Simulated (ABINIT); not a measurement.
A series of runs on WS2 (Tungstenite).

The structure is trigonal, space group R3m (No. 160). The conventional cell has a = 3.158 Å, b = 3.158 Å, c = 18.490 Å, α = 90.00°, β = 90.00°, γ = 120.00°. Nearest to W lie 6 S at 2.39 Å. S has 3 W at 2.39 Å nearest. S has 3 W at 2.39 Å nearest. Farther neighbours and most contacts between anions are not listed.

```xyz
3
Lattice="1.5790 0.9116 6.1633 -1.5790 0.9116 6.1633 0.0000 -1.8233 6.1633" Properties=species:S:1:pos:R:3 pbc="T T T"
W     0.0000    0.0000    0.0124
S     0.0000    0.0000    4.6244
S     0.0000    0.0000    7.7275
```

Geometry: measured (diffraction), ions relaxed with LDA. The runs that relaxed it are not among those shown. Spin-orbit coupling is left out unless a run names it.

Gaps on the mesh. One mesh (4×4×4), Godby-Needs plasmon pole, bands up to a fixed energy, so that their count changes with the cell; biaxial strain per length. The ions were relaxed in each strained cell. Program: ABINIT 10.8.3.

```
 run  strain (%)  LDA gap (eV)  G0W0 gap (eV)
-2 %          -2         1.353          1.906
-1 %          -1         1.327          1.882
+0 %           0         1.305          1.863
+2 %           2         1.274          1.834
```

Q: Fit the last column against the strain by a parabola and predict the withheld run, +1 % (strain = 1). How good is the prediction?

A parabola y = a + b x + c x² by least squares on 4 rows; the slopes between neighbouring rows, -0.0240, -0.0190 and -0.0145 eV per %, show how far the series bends.

G0W0: 1.863 −0.01795 x +0.00182 x² eV, with an r.m.s. residual of 0.000 eV. It predicts 1.847 eV; the run gave 1.847 eV, a miss of +0.000 eV, 0 % of the range of the series. The prediction is good.

At zero strain the slopes are −20 (LDA) and −18 (G0W0) meV per %.

Limits: not at the basis limit; no spin-orbit coupling.

Measured cost of this study's runs, whether or not they are used above (ABINIT, LDA, WS2, 3 atoms, cutoff 29 Ha), all on 8 MPI ranks of Arm Neoverse N1, shared host:

| run | k-mesh | bands | screening cutoff | frequencies | runs | wall time |
| --- | --- | --- | --- | --- | --- | --- |
| SCF | 8×8×8 | – | – | – | 5 | 74 to 90 s each |
| states at fixed density | 4×4×4 | 59 | – | – | 1 | 29 s |
| screening | 4×4×4 | 55 | 3.9 Ha | plasmon pole | 1 | 1.8 min |
| G0W0 self-energy | 4×4×4 | 55 | 3.9 Ha | plasmon pole | 1 | 16 s |
| states at fixed density | 4×4×4 | 58 | – | – | 2 | 28 s each |
| screening | 4×4×4 | 54 | 3.9 Ha | plasmon pole | 2 | 2.7 to 2.9 min each |
| G0W0 self-energy | 4×4×4 | 54 | 3.9 Ha | plasmon pole | 2 | 18 s each |
| states at fixed density | 4×4×4 | 60 | – | – | 1 | 30 s |
| screening | 4×4×4 | 56 | 3.9 Ha | plasmon pole | 1 | 3.2 min |
| G0W0 self-energy | 4×4×4 | 56 | 3.9 Ha | plasmon pole | 1 | 19 s |
| states at fixed density | 4×4×4 | 61 | – | – | 1 | 34 s |
| screening | 4×4×4 | 57 | 3.9 Ha | plasmon pole | 1 | 3.3 min |
| G0W0 self-energy | 4×4×4 | 57 | 3.9 Ha | plasmon pole | 1 | 24 s |

Each time is that of one step. Some steps read the files of earlier runs, which need not all be listed here.

[Paths, hosts, dates, memory and timing lines, banners, echoed tables and standing remarks are left out of the program output.]

[Logs are printed without paths, hosts, clocks, repeated set-up lines and the standing remarks that a program may print on its own settings, such as how far it seeks lower states.]

[Runs of the session that timed out or met a known fault of the program may be left out.]

[Hosts, paths, dates, database ids (printed as entryN), source tags and the programs' standing remarks are cut or masked in the printed files.]

[G0W0 gaps are taken among the corrected bands and points alone; a level outside them can change the order at an edge.]

[Where the unnamed code stands beside ABINIT at settings called matched, ABINIT's density can come from a denser mesh and the files from another edition; pairs whose starting gaps differed by over 0.03 eV were left out, so agreement reads better than it is.]
